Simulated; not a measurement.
# Bands by layer and vacuum level of the (100) face of hcp Re (12-atom slab)

Aim: the bands that angle-resolved photoemission would see on the (100) face of hcp Re (12-atom slab), and the vacuum level. Spin–orbit coupling is left out of the bands unless a step names it.

Calculated with an electronic-structure code; DFT, PBEsol, plane-wave PAW, default files, scalar-relativistic.

## (1) Starting point

Symmetry: P6_3/mmc, No. 194, hexagonal system. The conventional cell has a = 2.761 Å, b = 2.761 Å, c = 4.458 Å, α = 90.00°, β = 90.00°, γ = 120.00°. Nearest to Re lie 12 Re at 2.74 to 2.76 Å.

## (2) The crystal that the slab is cut from

The crystal itself, as given and without relaxation, is the reference for what the surface changes.

input.yaml reads:

```yaml
crystal:
  lattice:
    - [2.7608, 0.0, 0.0]
    - [-1.3804, 2.3909229348, 0.0]
    - [0.0, 0.0, 4.4582]
  atoms:
    - { symbol: Re, position: [0.6666666667, 0.3333333333, 0.75] }
    - { symbol: Re, position: [0.3333333333, 0.6666666667, 0.25] }
kpoints:
  mp_grid: { grid: [12, 12, 6] }
scf:
  occupations: { method: fermi_dirac, width: 0.05 }
  n_extra_bands: 4
hamiltonian:
  xc: pbesol
  pseudopotentials: { kind: paw }
output:
  forces: true
  stress: true
```

Run with:

```sh
$ dft run input.yaml --threads 4 --pin off --max-ram 12288MiB --backend cpu --events-out ev --progress --plain --runs-dir out
```

Numbers of over 12 decimals in the logs are rounded to 6 here.

Output:

```text
scf.n_extra_bands = 4 over 15 filled bands (N_el = 30.0): the run solves 19 bands
Engine: dft, x86_64-unknown-linux-gnu
Pseudopotentials: kind: paw
Pseudopotential: Re, paw, valence charge 15, recommended cutoff 420 eV (normal), Re.paw
Functional definition: PBEsol
  exchange = pbesol_x
  correlation = pbesol_c
Crystal: 2 atoms, lattice volume = 29.428 Å³
Basis set: ecut = 420 eV, 573 PW (Γ), exchange–correlation on 40×40×60 points (8 copies of the dense FFT grid, shifted against one another)
Bands: 19, of which v1, the nominal top of the filled ones, is band 15 counted from 1 (14 counted from 0)
Symmetry: 24 space group operations
Space group: P63/mmc (ITA 194), of the structure as read, at distance tolerance 3.1e-5 Å
k-points: 76 of 864
Non-local potential: Re, projectors of the file, l = 0: 3, l = 1: 2, l = 2: 2, l = 3: 1
PAW form: soft (Blöchl's): semilocal exchange-correlation on the pseudo side does not see the compensation charge
PAW frozen core: Re, regenerated for the run's functional, and the local potential with it (the file was generated under x = pbe(κ = 0.804, μ = 0.219515), c = pbe(β = 0.066725))
PAW one-centre angular grid: Re, 590 points (default); XC on 64 Gauss nodes
Initial density: superposition of atomic densities (neutral atoms: chi_scale 0, normalization atom), corrected by the library's trained network
Initial wavefunctions: pseudopotential atomic-orbital guess
Functional: x = pbesol(κ = 0.804, μ = 0.123457), c = pbesol(β = 0.046)
SCF iter   1: F=—  HF=-21474.493262 eV  |F-HF|=—  |Δ(HF+E_count)|=         —  Δρ=7.99e-3  dr2=5.68e-3  ethr=1.77e-3  ⟨swp⟩=5.7  Hψ=6578  notcnv=0
preconditioner: auto → none  [metal: Δε(μ)=0.031 eV  Ē_g=6.120 eV  σ=0.050 eV  W_gap=0.15  n_scr=8 (ndim 8)  ℏωp=25.6 eV  f_vac=0.000  D(μ)=1.53/eV (n_scr^D=22)  sad-step TF]
SCF iter   2: F=—  HF=-21474.494558 eV  |F-HF|=—  |Δ(HF+E_count)|=   1.30e-3  Δρ=4.71e-3  dr2=2.10e-3  ethr=1.89e-5  ⟨swp⟩=1.3  Hψ=2158  notcnv=0
SCF iter   3: F=—  HF=-21474.495064 eV  |F-HF|=—  |Δ(HF+E_count)|=   5.06e-4  Δρ=2.65e-4  dr2=9.20e-6  ethr=7.00e-6  ⟨swp⟩=1.3  Hψ=1514  notcnv=0
SCF iter   4: F=—  HF=-21474.495019 eV  |F-HF|=—  |Δ(HF+E_count)|=   4.54e-5  Δρ=8.34e-5  dr2=6.78e-7  ethr=3.07e-8  ⟨swp⟩=2.0  Hψ=2520  notcnv=0
iter 5 did not close the SCF: its close was put off for the readings that it lacked (scf_convergence_deferred on its scf_iter line)
SCF iter   5: F=-21474.495019 eV  HF=-21474.495019 eV  |F-HF|=1.24e-8  |Δ(HF+E_count)|=   9.91e-8  Δρ=2.87e-5  dr2=7.85e-8  ethr=2.26e-9  ⟨swp⟩=2.0  Hψ=1934  notcnv=0
SCF iter   6: F=-21474.495019 eV  HF=-21474.495019 eV  |F-HF|=7.64e-10  |Δ(HF+E_count)|=   2.75e-9  Δρ=5.48e-6  dr2=2.72e-9  ethr=2.62e-10  ⟨swp⟩=2.1  Hψ=5304  notcnv=0
SCF 1 converged in 6 iterations: F = -21474.495019 eV  dr2 = 2.72e-9
  greatest PAW one-centre occupation: 0.999 electrons in one spin orbital (limit 2), on the Re atom at site 1 (counted from 0), in its partial waves of l = 0
SCF converged after 6 iterations
Free energy (F): -21474.495019 eV
Harris-Foulkes:  -21474.495019 eV  (|F-HF|=7.64e-10)
Internal energy: -21474.481816 eV  (E = F + TS)
E sigma→0 (E₀):  -21474.488417 eV
Entropy (-TS):   -0.013202 eV (-6.601 meV/atom)
Fermi energy:    23.788804 eV
--- Per-component energies (eV) ---
  E_band       = -148.068080
  E_kinetic    = 1082.834084
  E_local      = -1519.350381  (includes V_loc(G=0)·N_el)
  E_nonlocal   = 101.481183
  E_hartree    = 543.216260
  E_xc         = -802.753695
  E_vxc        = -608.415481  (∫ρ·V_xc dr)
  E_paw        = -17061.780439  (= ΣΔE_a)
  E_vpaw       = -291.048498  (= ΣTr[D̂ρ^β])
  E_aug_tail   = -0.000151  (compensation charges beyond the density's cutoff)
  E_ewald      = -3818.595200
  E_core_change = 0.466523  (= ΣΔE_core)
  E_smearing   = -0.013202  (= −TS)
  E_closure    = 0.000000  (closes the sum)
  Σ components = -21474.495019   (vs F -21474.495019, Δ=0.00e0)
--- Forces (eV/Å), atoms counted from 1 ---
  atom   1  Re     0.00000000    -0.00000000    -0.00000000
  atom   2  Re     0.00000000     0.00000000     0.00000000
  max |Σ_I F_I| component: 0.00e0 eV/Å
--- Stress (GPa, compression-positive) ---
       -4.668450      -0.000000       0.000000
        0.000000      -4.668450      -0.000000
        0.000000      -0.000000      -2.571606
  P = ⅓ Tr σ = -3.9695 GPa (-39.695 kbar)
```

The job ended after 1.7 s (4 threads of Intel Xeon at 2.50GHz (Skylake/Cascade Lake), shared host; peak memory 0.35 GiB).

Numbers from this step:

```yaml
free_energy: -21474.4950 eV
energy_at_zero_smearing: -21474.4884 eV
smearing_term_ts: 0.01320 eV
fermi_energy: 23.79 eV
symmetry_operations: 24
pressure: -3.970 GPa
```

At this lattice the functional leaves a pressure of -4.0 GPa, which narrows the bands against the functional's own equilibrium.

The run ends at a pressure of -3.97 GPa.

## (3) Relaxing the atoms

System of this step: Re. The cell holds 12 atoms: 12 Re. Its edges and angles: a = 2.761 Å, b = 4.458 Å, c = 26.752 Å, α = 90.0°, β = 90.0°, γ = 90.0°. It derives from Re. How the cell was made: stoichiometric; both faces alike. Regions: L1, 1 atom (1 Re); L2, 1 atom (1 Re); L3, 1 atom (1 Re); mid, 4 atoms (4 Re); rest, 5 atoms (5 Re). Vacuum lies along c.

The cut or typed positions aren't at rest, and spectra shift with geometry, so the relaxation comes first. 4 atoms are held to stand for the bulk.

input.yaml reads:

```yaml
crystal:
  lattice:
    - [2.7608, 0.0, 0.0]
    - [0.0, 4.4582, 0.0]
    - [0.0, 0.0, 26.7515889855]
  atoms:
    - { symbol: Re, position: [1.0, 0.25, 0.7383333] }
    - { symbol: Re, position: [0.5, 0.75, 0.708541638] }
    - { symbol: Re, position: [0.5, 0.25, 0.648958313] }
    - { symbol: Re, position: [1.0, 0.75, 0.61916665] }
    - { symbol: Re, position: [1.0, 0.25, 0.559583325] }
    - { symbol: Re, position: [0.5, 0.75, 0.529791663] }
    - { symbol: Re, position: [0.5, 0.25, 0.470208337] }
    - { symbol: Re, position: [1.0, 0.75, 0.440416675] }
    - { symbol: Re, position: [1.0, 0.25, 0.38083335] }
    - { symbol: Re, position: [0.5, 0.75, 0.351041687] }
    - { symbol: Re, position: [0.5, 0.25, 0.291458362] }
    - { symbol: Re, position: [1.0, 0.75, 0.2616667] }
kpoints:
  mp_grid: { grid: [12, 8, 1] }
scf:
  occupations: { method: fermi_dirac, width: 0.05 }
  n_extra_bands: 11
hamiltonian:
  xc: pbesol
  pseudopotentials: { kind: paw }
output:
  forces: true
  write_potential: true
  volumetric_format: []
relax:
  f_tol: 0.03
  max_steps: 45
  constraints: [{ sites: [4, 5, 6, 7] }]
```

Output:

```text
[...]
Crystal: 12 atoms, lattice volume = 329.264 Å³
Basis set: ecut = 420 eV, 6475 PW (Γ), exchange–correlation on 40×60×360 points (8 copies of the dense FFT grid, shifted against one another)
Bands: 101, of which v1, the nominal top of the filled ones, is band 90 counted from 1 (89 counted from 0)
Symmetry: 8 space group operations
[...]
k-points: 35 of 96
[...]
SCF iter   1: F=—  HF=-128841.714246 eV  |F-HF|=—  |Δ(HF+E_count)|=         —  Δρ=9.73e-3  dr2=2.84e0  ethr=1.77e-3  ⟨swp⟩=9.2  Hψ=17238  notcnv=0  defer=3
[...]
SCF iter   7: F=-128841.637432 eV  HF=-128841.637434 eV  |F-HF|=2.16e-6  |Δ(HF+E_count)|=   3.14e-7  Δρ=1.49e-5  dr2=3.31e-6  ethr=1.25e-8  ⟨swp⟩=14.0  Hψ=35817  notcnv=0
SCF 1 converged in 7 iterations: F = -128841.637432 eV  dr2 = 3.31e-6
  Residual-converged pass: ⟨swp⟩=1.0  Hψ=3675  notcnv=0  max |occ|·‖R‖ = 7.0e-9 eV (tolerance 1.0e-8 eV)  dr2=3.31e-6  dr2_onsite=6.96e-9  max |Δocc| = 2.4e-10
[...]
relax step   1: F+E_penalty+E_count = -128841.63743223 eV  Δ(F+E_penalty+E_count) = +0.000e0 eV  max|allowed force component| = 1.638e0 eV/Å  Δτ_max = 0.0000 Å  (7 SCF iters, dr2 threshold 2.25e-5 eV, accepted)
[...]
iter 1 solved again at ethr=7.04e-4 eV; its pass at ethr=3.10e-3 eV (dr2=1.27e0 eV) is discarded
[...]
SCF iter   6: F=-128841.763328 eV  HF=-128841.763346 eV  |F-HF|=1.77e-5  |Δ(HF+E_count)|=   6.08e-5  Δρ=6.57e-5  dr2=3.93e-5  ethr=5.56e-8  ⟨swp⟩=12.8  Hψ=38941  notcnv=0
SCF 2 converged in 6 iterations: F = -128841.763328 eV  dr2 = 3.93e-5
[...]
relax step   2: F+E_penalty+E_count = -128841.76332839 eV  Δ(F+E_penalty+E_count) = -1.259e-1 eV  max|allowed force component| = 1.495e0 eV/Å  Δτ_max = 0.1948 Å  (6 SCF iters, dr2 threshold 1.00e-4 eV, accepted)
SCF iter   1: F=—  HF=-128841.928337 eV  |F-HF|=—  |Δ(HF+E_count)|=         —  Δρ=5.90e-3  dr2=1.03e0  ethr=1.49e-3  ⟨swp⟩=4.2  Hψ=7238  notcnv=0  defer=39
[...]
SCF iter   5: F=-128841.888457 eV  HF=-128841.888460 eV  |F-HF|=2.79e-6  |Δ(HF+E_count)|=   5.20e-5  Δρ=6.53e-5  dr2=1.75e-5  ethr=5.56e-8  ⟨swp⟩=12.6  Hψ=40432  notcnv=0
SCF 3 converged in 5 iterations: F = -128841.888457 eV  dr2 = 1.75e-5
relax step   3: F+E_penalty+E_count = -128841.88845696 eV  Δ(F+E_penalty+E_count) = -1.251e-1 eV  max|allowed force component| = 1.695e-1 eV/Å  Δτ_max = 0.0718 Å  (5 SCF iters, dr2 threshold 1.00e-4 eV, accepted)
[...]
relax step   4: F+E_penalty+E_count = -128841.89403037 eV  Δ(F+E_penalty+E_count) = -5.573e-3 eV  max|allowed force component| = 1.373e-2 eV/Å  Δτ_max = 0.0251 Å  (6 SCF iters, dr2 threshold 1.80e-6 eV, accepted)
[...]
SCF iter   3: F=-128841.894031 eV  HF=-128841.894031 eV  |F-HF|=1.11e-8  |Δ(HF+E_count)|=   5.33e-8  Δρ=3.16e-6  dr2=8.54e-8  ethr=5.56e-11  ⟨swp⟩=10.3  Hψ=31595  notcnv=0
SCF 5 converged in 3 iterations: F = -128841.894031 eV  dr2 = 8.54e-8
relax step   5: F+E_penalty+E_count = -128841.89403052 eV  Δ(F+E_penalty+E_count) = -1.550e-7 eV  max|allowed force component| = 1.362e-2 eV/Å  Δτ_max = 0.0000 Å  (3 SCF iters, accepted)
NSCF: frozen V_eff on 35 k-points
the band table was solved once a step of the walk had ended and its energy, with any forces and stress, was formed, with the checks that follow a solve (16987 applications of the Hamiltonian). They found nothing against the state; the energy, forces and stress were not computed again (output.eigenvalues in the input reference)
WARN: The output density's exchange-correlation potential varies sharply where the density is thin. Do not read a vacuum level from v_tot or v_xc, or from such a field of the output density. On a cell that repeats whose density bears no net charge and no dipole along the vacuum's axis use v_es (v_loc + v_h of the components); under efield.dipole_correction with no amplitude use v_es + v_field, which holds any externa [...]
SCF converged after 3 iterations
Free energy (F): -128841.894031 eV
[...]
Internal energy: -128841.794595 eV  (E = F + TS)
E sigma→0 (E₀):  -128841.844313 eV
Entropy (-TS):   -0.099436 eV (-8.286 meV/atom)
Fermi energy:    10.641612 eV
[...]
--- Forces (eV/Å), atoms counted from 1 ---
  atom   1  Re     0.00000000     0.00000000     0.00176446
  atom   2  Re     0.00000000     0.00000000     0.00684174
  atom   3  Re     0.00000000     0.00000000    -0.00921154
  atom   4  Re     0.00000000     0.00000000     0.01361968
  atom   5  Re     0.00000000     0.00000000    -0.20075257
  atom   6  Re     0.00000000     0.00000000    -0.00007918
  atom   7  Re     0.00000000     0.00000000     0.00007918
  atom   8  Re     0.00000000     0.00000000     0.20075257
  atom   9  Re     0.00000000     0.00000000    -0.01361968
  atom  10  Re     0.00000000     0.00000000     0.00921154
  atom  11  Re     0.00000000     0.00000000    -0.00684174
  atom  12  Re     0.00000000     0.00000000    -0.00176446
  max |Σ_I F_I| component: 4.77e-18 eV/Å
--- Band table (eV; the first three rows and the last of 35) ---
  k-point 0: bands = [... 86 lower, 9.9206, 9.9957, 10.0417, 10.1813, 10.2348, 10.2410, 10.5176, 10.6245, ... 7 higher]
  k-point 1: bands = [... 86 lower, 9.9332, 10.0432, 10.2050, 10.3090, 10.4641, 10.7438, 10.7857, 10.8153, ... 7 higher]
  k-point 2: bands = [... 86 lower, 9.7395, 9.9168, 10.2651, 10.5618, 10.6344, 10.7108, 10.8160, 11.0684, ... 7 higher]
  k-point 34: bands = [... 86 lower, 10.7829, 10.7829, 11.2542, 11.2542, 11.5808, 11.5808, 12.0480, 12.0480, ... 7 higher]
--- Relaxed structure (5 steps of the walk, 5 accepted, 0 SCFs on fresh bases) ---
  F+E_penalty+E_count = -128841.89403052 eV   max|allowed force component| = 1.362e-2 eV/Å
  atoms:
    - { symbol: Re, position: [1.0, 0.25, 0.732329] }
    - { symbol: Re, position: [0.5, 0.75, 0.707843] }
    - { symbol: Re, position: [0.5, 0.25, 0.648387] }
    - { symbol: Re, position: [1.0, 0.75, 0.619305] }
    - { symbol: Re, position: [1.0, 0.25, 0.559583] }
    - { symbol: Re, position: [0.5, 0.75, 0.529791663] }
    - { symbol: Re, position: [0.5, 0.25, 0.470208] }
    - { symbol: Re, position: [1.0, 0.75, 0.440417] }
    - { symbol: Re, position: [1.0, 0.25, 0.380695] }
    - { symbol: Re, position: [0.5, 0.75, 0.351613] }
    - { symbol: Re, position: [0.5, 0.25, 0.292157] }
    - { symbol: Re, position: [1.0, 0.75, 0.267671] }
```

It took 2.1 min on 4 threads; peak memory 1.5 GiB.

Step by step:

```tsv
step	energy less that of the first step (eV)	largest force component (eV/Å)
1	0.0000	1.6377
2	-0.1259	1.4951
3	-0.2510	0.1695
4	-0.2566	0.0137
5	-0.2566	0.0136
```

The run keeps the 8 symmetry operations that it works with, so distortions that break them were not tested.

The atoms that moved most (Å):

```tsv
atom	dx	dy	dz	length
Re1	0.000	0.000	-0.161	0.161
Re12	0.000	0.000	0.161	0.161
Re11	0.000	0.000	0.019	0.019
Re2	0.000	0.000	-0.019	0.019
Re3	0.000	0.000	-0.015	0.015
Re10	0.000	0.000	0.015	0.015
```

This step gave:

```yaml
free_energy: -128841.8940 eV
energy_at_zero_smearing: -128841.8443 eV
smearing_term_ts: 0.09944 eV
fermi_energy: 10.64 eV
symmetry_operations: 8
work_function_upper_face: 4.799 eV
work_function_lower_face: 4.799 eV
```

The relaxation ends 21 meV an atom lower, with a largest force component of 0.014 eV/Å on the free atoms.

(Part 1 of 3 ends here.)

[Logs are printed without paths, hosts, clocks, repeated set-up lines and the standing remarks that a program may print on its own settings, such as how far it seeks lower states.]

[Hosts, paths, dates, database ids (printed as entryN), source tags and the programs' standing remarks are cut or masked in the printed files.]

[Maps of the electrostatic potential energy from the program leave out the sawtooth potential of an applied field or a dipole correction, so their vacuum need not be flat; work functions include it.]
